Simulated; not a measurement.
**Optical response of a layer of BaSrP (model structure)**

A sheet has no bulk dielectric constant, so the results for BaSrP (model structure) are given per area. The cell was made here by substitution or stacking, whether or not such a phase is known.

Calculated with an electronic-structure code; DFT, PBE, plane-wave PAW, default files, scalar-relativistic, independent-particle optical response without local fields.

### Step 1. Starting point

The cell holds 3 atoms: 1 Ba, 1 Sr and 1 P. Cell: a = 4.205 Å, b = 4.205 Å, c = 29.948 Å, α = 90.0°, β = 90.0°, γ = 60.0°. All N replaced by P in a single layer of BaSrN. Vacuum lies along c. The height across the vacuum is the one that the program set for its solve, not the one typed.

Structure file:

```cif
data_structure
_symmetry_space_group_name_H-M 'P 1'
_symmetry_Int_Tables_number 1
_cell_length_a 4.2049
_cell_length_b 4.2049
_cell_length_c 29.9476
_cell_angle_alpha 90.000
_cell_angle_beta 90.000
_cell_angle_gamma 60.000
_cell_volume 458.58
loop_
_atom_site_label
_atom_site_type_symbol
_atom_site_fract_x
_atom_site_fract_y
_atom_site_fract_z
_atom_site_occupancy
Ba1 Ba 0.66667 0.66667 0.26389 1
Sr2 Sr 0.33333 0.33333 0.36653 1
P3 P 0.00000 0.00000 0.31806 1
```

### Step 2. Relaxation

Spectra hang on bond lengths, so the cell is first brought to its minimum.

This step: DFT, PBE, plane-wave PAW, default files, scalar-relativistic, relaxation.

Input file input.yaml:

```yaml
crystal:
  lattice:
    - [4.20493414, 0.0, 0.0]
    - [2.10246707, 3.64157979, 0.0]
    - [0.0, 0.0, 18.87980289]
  atoms:
    - { symbol: Ba, position: [0.66666667, 0.66666667, 0.41859594] }
    - { symbol: Sr, position: [0.33333333, 0.33333333, 0.58140406] }
    - { symbol: P, position: [0.0, 0.0, 0.50451926] }
  periodic: [true, true, false]
kpoints:
  mp_grid: { grid: [7, 7, 1] }
scf:
  occupations: { method: fermi_dirac, width: 0.05 }
hamiltonian:
  xc: pbe
  pseudopotentials: { kind: paw }
output:
  forces: true
  stress: true
relax:
  f_tol: 0.02
  max_steps: 50
  cell: {}
```

Run with:

```
$ dft run input.yaml --threads 4 --pin off --max-ram 8192MiB --backend cpu --events-out ev --progress --plain --runs-dir out
```

Numbers of over 12 decimals in the logs are rounded to 6 here.

The log of the run:

```text
Warning: crystal.periodic: the lattice vector that does not repeat stood 0.000° off the slab's normal, 18.880 Å along it as the deck builds it. The run solves the slab on a vector along the normal, 29.948 Å long, with every atom where it was (on the deck's vector they left 15.81 Å outside them, and the widest stretch free of ions among them is 1.62 Å). A fractional position that the run reports is one of the run's ce [...]
crystal.periodic: the lattice vector that does not repeat stood 0.000° off the slab's normal, 18.880 Å along it as the deck builds it. The run solves the slab on a vector along the normal, 29.948 Å long, with every atom where it was (on the deck's vector they left 15.81 Å outside them, and the widest stretch free of ions among them is 1.62 Å). A fractional position that the run reports is one of the run's cell, which [...]
Engine: dft, x86_64-unknown-linux-gnu
Pseudopotentials: kind: paw
Pseudopotential: Ba, paw, valence charge 10, recommended cutoff 420 eV (normal), Ba.paw
Pseudopotential: Sr, paw, valence charge 10, recommended cutoff 420 eV (normal), Sr.paw
Pseudopotential: P, paw, valence charge 5, recommended cutoff 420 eV (normal), P.paw
Functional definition: PBE
  parameter kappa = 0.804
  parameter beta = 0.066725
  exchange = pbe_x(kappa = kappa, mu = beta*pi^2/3)
  correlation = pbe_c(beta = beta)
Crystal: 3 atoms, lattice volume = 458.575 Å³
Basis set: ecut = 420 eV, 8855 PW (Γ), exchange–correlation on 60×60×432 points (8 copies of the dense FFT grid, shifted against one another)
Bands: 17, of which v1, the nominal top of the filled ones, is band 13 counted from 1 (12 counted from 0)
Symmetry: 6 space group operations
Space group: P3m1 (ITA 156), of the structure as read, at distance tolerance 7.7e-5 Å
k-points: 8 of 49 (time reversal used)
Non-local potential: Ba, projectors of the file, l = 0: 3, l = 1: 2, l = 2: 2, l = 3: 2
Non-local potential: Sr, projectors of the file, l = 0: 3, l = 1: 2, l = 2: 2
Non-local potential: P, projectors of the file, l = 0: 2, l = 1: 2, l = 2: 2
PAW form: soft (Blöchl's): semilocal exchange-correlation on the pseudo side does not see the compensation charge
PAW one-centre angular grid: Ba, 194 points (default); XC on 64 Gauss nodes
PAW one-centre angular grid: Sr, 110 points (default); XC on 64 Gauss nodes
PAW one-centre angular grid: P, 110 points (default); XC on 64 Gauss nodes
Initial density: superposition of atomic densities (neutral atoms: chi_scale 0, normalization atom), corrected by the library's trained network
Initial wavefunctions: pseudopotential atomic-orbital guess
Functional: x = pbe(κ = 0.804, μ = 0.219515), c = pbe(β = 0.066725)
SCF iter   1: F=—  HF=-10250.974969 eV  |F-HF|=—  |Δ(HF+E_count)|=         —  Δρ=1.77e-3  dr2=3.06e-1  ethr=1.77e-3  ⟨swp⟩=22.1  Hψ=1840  notcnv=0
preconditioner: auto → LDOS  [metal: Δε(μ)=0.007 eV  Ē_g=3.423 eV  σ=0.050 eV  W_gap=0.03  n_scr=16 (ndim 8)  ℏωp=4.6 eV  f_vac=0.678  D(μ)=5.50/eV (n_scr^D=14)  β→1.0]
SCF iter   2: F=—  HF=-10250.952575 eV  |F-HF|=—  |Δ(HF+E_count)|=   2.24e-2  Δρ=9.71e-4  dr2=3.21e-2  ethr=1.22e-3  ⟨swp⟩=3.1  Hψ=247  notcnv=0
SCF iter   3: F=—  HF=-10250.956375 eV  |F-HF|=—  |Δ(HF+E_count)|=   3.80e-3  Δρ=4.91e-4  dr2=1.05e-2  ethr=1.29e-4  ⟨swp⟩=3.4  Hψ=268  notcnv=0
SCF iter   4: F=—  HF=-10250.956114 eV  |F-HF|=—  |Δ(HF+E_count)|=   2.60e-4  Δρ=1.30e-4  dr2=6.15e-4  ethr=4.20e-5  ⟨swp⟩=2.1  Hψ=195  notcnv=0
SCF iter   5: F=—  HF=-10250.956216 eV  |F-HF|=—  |Δ(HF+E_count)|=   1.02e-4  Δρ=7.01e-5  dr2=1.33e-4  ethr=2.46e-6  ⟨swp⟩=3.1  Hψ=271  notcnv=0
SCF iter   6: F=—  HF=-10250.956220 eV  |F-HF|=—  |Δ(HF+E_count)|=   3.84e-6  Δρ=3.38e-5  dr2=1.10e-5  ethr=5.30e-7  ⟨swp⟩=2.5  Hψ=245  notcnv=0
SCF iter   7: F=—  HF=-10250.956097 eV  |F-HF|=—  |Δ(HF+E_count)|=   1.23e-4  Δρ=1.17e-5  dr2=3.93e-6  ethr=4.41e-8  ⟨swp⟩=2.9  Hψ=257  notcnv=0
SCF iter   8: F=—  HF=-10250.956098 eV  |F-HF|=—  |Δ(HF+E_count)|=   5.25e-7  Δρ=5.86e-6  dr2=4.48e-7  ethr=1.57e-8  ⟨swp⟩=2.5  Hψ=195  notcnv=0
SCF iter   9: F=—  HF=-10250.956098 eV  |F-HF|=—  |Δ(HF+E_count)|=   3.55e-7  Δρ=2.59e-6  dr2=1.96e-7  ethr=4.00e-10  ⟨swp⟩=8.0  Hψ=726  notcnv=0
SCF iter  10: F=-10250.956098 eV  HF=-10250.956098 eV  |F-HF|=1.36e-8  |Δ(HF+E_count)|=   7.18e-8  Δρ=1.03e-6  dr2=2.47e-8  ethr=4.00e-10  ⟨swp⟩=6.2  Hψ=541  notcnv=0
SCF 1 converged in 10 iterations: F = -10250.956098 eV  dr2 = 2.47e-8
  greatest PAW one-centre occupation: 0.987 electrons in one spin orbital (limit 2), on the Sr atom at site 1 (counted from 0), in its partial waves of l = 0
relax step   1: F+E_penalty+E_count = -10250.95609803 eV  Δ(F+E_penalty+E_count) = +0.000e0 eV  max|allowed force component| = 1.601e0 eV/Å  Δτ_max = 0.0000 Å  P = +5.791 N/m  Ω = 458.575 Å³  fix = [c, alpha, beta]  reactions: c +0.000 N/m  (10 SCF iters, dr2 threshold 1.00e-7 eV, accepted)
Crystal: 3 atoms, lattice volume = 468.826 Å³
Basis set: ecut = 420 eV, 9167 PW (Γ), exchange–correlation on 60×60×432 points (8 copies of the dense FFT grid, shifted against one another)
Initial density: handed on by an earlier stage of this run
Initial wavefunctions: those handed on with the density
iter 1 solved again at ethr=1.23e-3 eV; its pass at ethr=3.10e-3 eV (dr2=3.07e-1 eV) is discarded
SCF iter   1: F=—  HF=-10251.377321 eV  |F-HF|=—  |Δ(HF+E_count)|=         —  Δρ=4.28e-3  dr2=3.10e-1  ethr=1.23e-3  ⟨swp⟩=2.0  Hψ=1529  notcnv=0
preconditioner: auto → LDOS  [insulator: Δε(μ)=0.163 eV  Ē_g=4.393 eV  σ=0.050 eV  W_gap=0.66  n_scr=14 (ndim 8)  ℏωp=5.1 eV  f_vac=0.665  D(μ)=3.06/eV (n_scr^D=10)  ε∞_Penn≈2.4  β→1.0]
SCF iter   2: F=—  HF=-10251.324513 eV  |F-HF|=—  |Δ(HF+E_count)|=   5.28e-2  Δρ=1.73e-3  dr2=2.71e-2  ethr=1.23e-3  ⟨swp⟩=4.8  Hψ=328  notcnv=0
SCF iter   3: F=—  HF=-10251.322286 eV  |F-HF|=—  |Δ(HF+E_count)|=   2.23e-3  Δρ=4.95e-4  dr2=4.61e-3  ethr=1.09e-4  ⟨swp⟩=3.6  Hψ=344  notcnv=0
SCF iter   4: F=—  HF=-10251.321679 eV  |F-HF|=—  |Δ(HF+E_count)|=   6.08e-4  Δρ=1.86e-4  dr2=6.69e-4  ethr=1.85e-5  ⟨swp⟩=3.0  Hψ=267  notcnv=0
SCF iter   5: F=—  HF=-10251.321709 eV  |F-HF|=—  |Δ(HF+E_count)|=   3.05e-5  Δρ=8.24e-5  dr2=1.35e-4  ethr=2.68e-6  ⟨swp⟩=2.9  Hψ=225  notcnv=0
SCF iter   6: F=—  HF=-10251.321629 eV  |F-HF|=—  |Δ(HF+E_count)|=   8.05e-5  Δρ=4.65e-5  dr2=5.17e-5  ethr=5.39e-7  ⟨swp⟩=2.5  Hψ=243  notcnv=0
SCF iter   7: F=—  HF=-10251.321632 eV  |F-HF|=—  |Δ(HF+E_count)|=   3.21e-6  Δρ=1.34e-5  dr2=5.29e-6  ethr=2.07e-7  ⟨swp⟩=3.0  Hψ=240  notcnv=0
[...]
Basis set: ecut = 420 eV, 9815 PW (Γ), exchange–correlation on 60×60×432 points (8 copies of the dense FFT grid, shifted against one another)
iter 1 solved again at ethr=2.85e-4 eV; its pass at ethr=3.10e-3 eV (dr2=7.13e-2 eV) is discarded
SCF iter   1: F=—  HF=-10251.447266 eV  |F-HF|=—  |Δ(HF+E_count)|=         —  Δρ=1.29e-3  dr2=7.17e-2  ethr=2.85e-4  ⟨swp⟩=2.5  Hψ=1422  notcnv=0
preconditioner: auto → LDOS  [insulator: Δε(μ)=0.149 eV  Ē_g=2.977 eV  σ=0.050 eV  W_gap=0.63  n_scr=20 (ndim 8)  ℏωp=4.4 eV  f_vac=0.671  D(μ)=3.55/eV (n_scr^D=10)  ε∞_Penn≈3.2  β→1.0]
SCF iter   2: F=—  HF=-10251.437352 eV  |F-HF|=—  |Δ(HF+E_count)|=   9.91e-3  Δρ=4.84e-4  dr2=1.19e-2  ethr=2.85e-4  ⟨swp⟩=2.4  Hψ=178  notcnv=0
SCF iter   3: F=—  HF=-10251.437442 eV  |F-HF|=—  |Δ(HF+E_count)|=   8.95e-5  Δρ=1.89e-4  dr2=6.43e-4  ethr=4.76e-5  ⟨swp⟩=2.9  Hψ=275  notcnv=0
SCF iter   4: F=—  HF=-10251.437442 eV  |F-HF|=—  |Δ(HF+E_count)|=   8.64e-7  Δρ=8.24e-5  dr2=2.25e-4  ethr=2.57e-6  ⟨swp⟩=2.8  Hψ=269  notcnv=0
SCF iter   5: F=—  HF=-10251.437336 eV  |F-HF|=—  |Δ(HF+E_count)|=   1.07e-4  Δρ=2.96e-5  dr2=1.97e-5  ethr=9.00e-7  ⟨swp⟩=2.6  Hψ=245  notcnv=0
SCF iter   6: F=—  HF=-10251.437345 eV  |F-HF|=—  |Δ(HF+E_count)|=   9.48e-6  Δρ=1.71e-5  dr2=4.68e-6  ethr=7.89e-8  ⟨swp⟩=2.4  Hψ=254  notcnv=0
SCF iter   7: F=—  HF=-10251.437346 eV  |F-HF|=—  |Δ(HF+E_count)|=   1.08e-6  Δρ=6.05e-6  dr2=2.10e-6  ethr=1.87e-8  ⟨swp⟩=3.4  Hψ=271  notcnv=0
SCF iter   8: F=—  HF=-10251.437347 eV  |F-HF|=—  |Δ(HF+E_count)|=   4.70e-7  Δρ=6.41e-6  dr2=5.05e-7  ethr=8.41e-9  ⟨swp⟩=2.2  Hψ=179  notcnv=0
SCF iter   9: F=-10251.437347 eV  HF=-10251.437347 eV  |F-HF|=6.08e-10  |Δ(HF+E_count)|=   2.61e-7  Δρ=1.87e-6  dr2=6.29e-8  ethr=1.20e-9  ⟨swp⟩=6.9  Hψ=635  notcnv=0
SCF 3 converged in 9 iterations: F = -10251.437347 eV  dr2 = 6.29e-8
relax step   3: F+E_penalty+E_count = -10251.43734683 eV  Δ(F+E_penalty+E_count) = -1.157e-1 eV  max|allowed force component| = 2.113e-2 eV/Å  Δτ_max = 0.0382 Å  P = +1.354 N/m  Ω = 497.210 Å³  energy of the carried Pulay correction = -2.572e-4 eV  fix = [c, alpha, beta]  reactions: c +0.000 N/m  (9 SCF iters, dr2 threshold 3.00e-7 eV, accepted)
[...]
relax step   4: F+E_penalty+E_count = -10251.48547601 eV  Δ(F+E_penalty+E_count) = -4.813e-2 eV  max|allowed force component| = 1.883e-2 eV/Å  Δτ_max = 0.0459 Å  P = +0.109 N/m  Ω = 529.877 Å³  energy of the carried Pulay correction = -4.591e-4 eV  fix = [c, alpha, beta]  reactions: c +0.000 N/m  (9 SCF iters, dr2 threshold 3.00e-7 eV, accepted)
[...]
relax step   5: F+E_penalty+E_count = -10251.48602186 eV  Δ(F+E_penalty+E_count) = -5.458e-4 eV  max|allowed force component| = 1.277e-2 eV/Å  Δτ_max = 0.0076 Å  P = +0.000 N/m  Ω = 533.530 Å³  energy of the carried Pulay correction = -4.809e-4 eV  fix = [c, alpha, beta]  reactions: c +0.000 N/m  (8 SCF iters, dr2 threshold 1.74e-8 eV, accepted)
Basis set: ecut = 420 eV, 10427 PW (Γ), exchange–correlation on 64×64×432 points (8 copies of the dense FFT grid, shifted against one another)
Initial wavefunctions: pseudopotential atomic-orbital guess (no wavefunctions were taken with the density)
iter 1 solved again at ethr=6.07e-6 eV; its pass at ethr=3.10e-3 eV (dr2=1.52e-3 eV) is discarded
SCF iter   1: F=—  HF=-10251.487679 eV  |F-HF|=—  |Δ(HF+E_count)|=         —  Δρ=4.57e-5  dr2=1.37e-6  ethr=6.07e-6  ⟨swp⟩=4.8  Hψ=2075  notcnv=0
eigensolver tolerance schedule: the retry pair's looser diagonalisation over-reported the residual by 1104.40 of it (diagonalisation noise at an unbounded share of the residual, at the tolerance the schedule requests for it); recorded, not acted on — ethr = c·dr2/N_el stays at c = 1.0e-1
preconditioner: auto → LDOS  [metal: Δε(μ)=0.041 eV  Ē_g=3.053 eV  σ=0.050 eV  W_gap=0.20  n_scr=32 (ndim 8)  ℏωp=4.3 eV  f_vac=0.668  D(μ)=4.74/eV (n_scr^D=12)  β→1.0]
SCF iter   2: F=—  HF=-10251.487844 eV  |F-HF|=—  |Δ(HF+E_count)|=   1.65e-4  Δρ=6.55e-6  dr2=4.27e-7  ethr=5.49e-9  ⟨swp⟩=5.1  Hψ=464  notcnv=0
SCF iter   3: F=—  HF=-10251.487844 eV  |F-HF|=—  |Δ(HF+E_count)|=   1.38e-8  Δρ=1.74e-6  dr2=1.72e-8  ethr=1.71e-9  ⟨swp⟩=2.0  Hψ=231  notcnv=0
SCF iter   4: F=—  HF=-10251.487844 eV  |F-HF|=—  |Δ(HF+E_count)|=   1.30e-8  Δρ=3.53e-7  dr2=2.75e-9  ethr=6.90e-11  ⟨swp⟩=3.5  Hψ=323  notcnv=0
SCF iter   5: F=—  HF=-10251.487844 eV  |F-HF|=—  |Δ(HF+E_count)|=  8.02e-10  Δρ=1.35e-7  dr2=3.74e-10  ethr=1.10e-11  ⟨swp⟩=2.8  Hψ=215  notcnv=0
SCF iter   6: F=—  HF=-10251.487844 eV  |F-HF|=—  |Δ(HF+E_count)|=  4.26e-10  Δρ=4.92e-8  dr2=1.21e-10  ethr=1.50e-12  ⟨swp⟩=2.6  Hψ=249  notcnv=0
SCF iter   7: F=—  HF=-10251.487844 eV  |F-HF|=—  |Δ(HF+E_count)|=  1.13e-10  Δρ=3.37e-8  dr2=2.10e-11  ethr=1.00e-12  ⟨swp⟩=2.1  Hψ=166  notcnv=0
SCF iter   8: F=-10251.487844 eV  HF=-10251.487844 eV  |F-HF|=2.00e-11  |Δ(HF+E_count)|=  1.27e-11  Δρ=1.19e-8  dr2=8.58e-12  ethr=1.00e-12  ⟨swp⟩=9.1  Hψ=859  notcnv=0
SCF 6 converged in 8 iterations: F = -10251.487844 eV  dr2 = 8.58e-12
relax step   6: F+E_penalty+E_count = -10251.48784416 eV  Δ(F+E_penalty+E_count) = -1.822e-3 eV  max|allowed force component| = 1.301e-2 eV/Å  Δτ_max = 0.0000 Å  P = +0.025 N/m  Ω = 533.530 Å³  fix = [c, alpha, beta]  reactions: c +0.000 N/m  stress off target by 2.46e-2 N/m on what of the cell is left free  SCF on the basis re-selected at this cell (its energy is not comparable with the rows above)  (8 SCF iters)
basis re-selected at this cell: Δ(F+E_penalty+E_count) = -1.822e-3 eV, ΔP = +0.024 N/m vs the last step (what re-selecting the basis moved, of the pressure what is left beyond the Pulay correction that the steps carried, after the strain that the cell walked since its last selection, with what the two solves' SCF thresholds leave and, on support functions, any second-order correction that the steps lacked; it is no measure of the basis error at this ecutwfc). The dense FFT grid was sized anew with the basis: this SCF ran on 32×32×216 points, the steps before it on 30×30×216, so part of this shift can come from that change (see relax.cell in the input reference). [rest of the remark cut]
SCF converged after 8 iterations
Free energy (F): -10251.487844 eV
Harris-Foulkes:  -10251.487844 eV  (|F-HF|=2.00e-11)
Internal energy: -10251.450457 eV  (E = F + TS)
E sigma→0 (E₀):  -10251.469151 eV
Entropy (-TS):   -0.037387 eV (-12.462 meV/atom)
Fermi energy:    -2.859508 eV
--- Per-component energies (eV) ---
  E_band       = -428.546851
  E_kinetic    = 481.277935
  E_local      = -19139.872607  (includes V_loc(G=0)·N_el)
  E_nonlocal   = 293.119647
  E_hartree    = 9188.593918
  E_xc         = -401.325496
  E_vxc        = -356.339031  (∫ρ·V_xc dr)
  E_paw        = -8489.842790  (= ΣΔE_a)
  E_vpaw       = -83.920556  (= ΣTr[D̂ρ^β])
  E_aug_tail   = 0.000000  (compensation charges beyond the density's cutoff)
  E_ewald      = 7816.598936
  E_smearing   = -0.037387  (= −TS)
  E_closure    = -0.000000  (closes the sum)
  Σ components = -10251.487844   (vs F -10251.487844, Δ=0.00e0)
--- Forces (eV/Å), atoms counted from 1 ---
  atom   1  Ba    -0.00000000     0.00000000    -0.00033639
  atom   2  Sr     0.00000000     0.00000000    -0.01267079
  atom   3  P      0.00000000     0.00000000     0.01300950
  max |Σ_I F_I| component: 2.33e-6 eV/Å
--- 2D stress c σ (N/m, compression-positive) ---
        0.024567       0.000000      -0.000000
       -0.000000       0.024567      -0.000000
       -0.000000      -0.000000       0.000000
  P = ½ c Tr σ = 0.0246 N/m
--- Relaxed structure (5 steps of the walk, 5 accepted, 1 SCFs on fresh bases) ---
  F+E_penalty+E_count = -10251.48784416 eV   max|allowed force component| = 1.301e-2 eV/Å   (the final SCF, on the basis selected at the relaxed cell)
  cell:  # Å, volume = 533.5301 Å³
    - [4.535585, 0, 0]
    - [2.267793, 3.927932, 0]
    - [0, 0, 29.947570]
  atoms:
    - { symbol: Ba, position: [0.666667, 0.666667, 0.260240] }
    - { symbol: Sr, position: [0.333333, 0.333333, 0.369566] }
    - { symbol: P, position: [0, 1.8937330529851298e-19, 0.318686] }
```

Wall time 11 s (4 threads of Intel Xeon Platinum 8488C (Sapphire Rapids), shared host); peak memory 0.85 GiB.

With the open boundary the program solves in a cell lengthened to 29.9 Å along the normal; volumes below are of that cell.

Relaxation path:

```csv
step,energy less that of the first step (eV),largest force component (eV/Å),volume (Å³)
1,0.0000,1.6012,458.58
2,-0.3655,0.0701,468.83
3,-0.4812,0.0211,497.21
4,-0.5294,0.0188,529.88
5,-0.5299,0.0128,533.53
6*,-0.5317,0.0130,533.53
```

Relaxation steps marked * repeat the geometry before them on a plane-wave basis chosen anew for their cell, so energy and pressure can jump there.

The run keeps the 6 symmetry operations that it works with, so distortions that break them were not tested.

```csv
cell as run,before,after,change
a (Å),4.205,4.536,+7.9 %
b (Å),4.205,4.536,+7.9 %
```

The atoms that moved most (Å, along periodic axes as changes of fractional coordinates times the final cell, across vacuum about the mean position):

```csv
atom,dx,dy,dz,length
Ba1,0.000,0.000,-0.109,0.109
Sr2,0.000,0.000,0.091,0.091
P3,0.000,0.000,0.019,0.019
```

The relaxed structure:

```
Ba Sr P
1.0
     4.53559    0.00000    0.00000
     2.26779    3.92793    0.00000
     0.00000    0.00000   29.94757
Ba Sr P
1 1 1
Direct
  0.66667 0.66667 0.26024
  0.33333 0.33333 0.36957
  0.00000 0.00000 0.31869
```

The relaxation ends with a largest force component of 0.013 eV/Å.

(Continued in part 2 of 2.)

[Logs are printed without paths, hosts, clocks, repeated set-up lines and the standing remarks that a program may print on its own settings, such as how far it seeks lower states.]

[Hosts, paths, dates, database ids (printed as entryN), source tags and the programs' standing remarks are cut or masked in the printed files.]
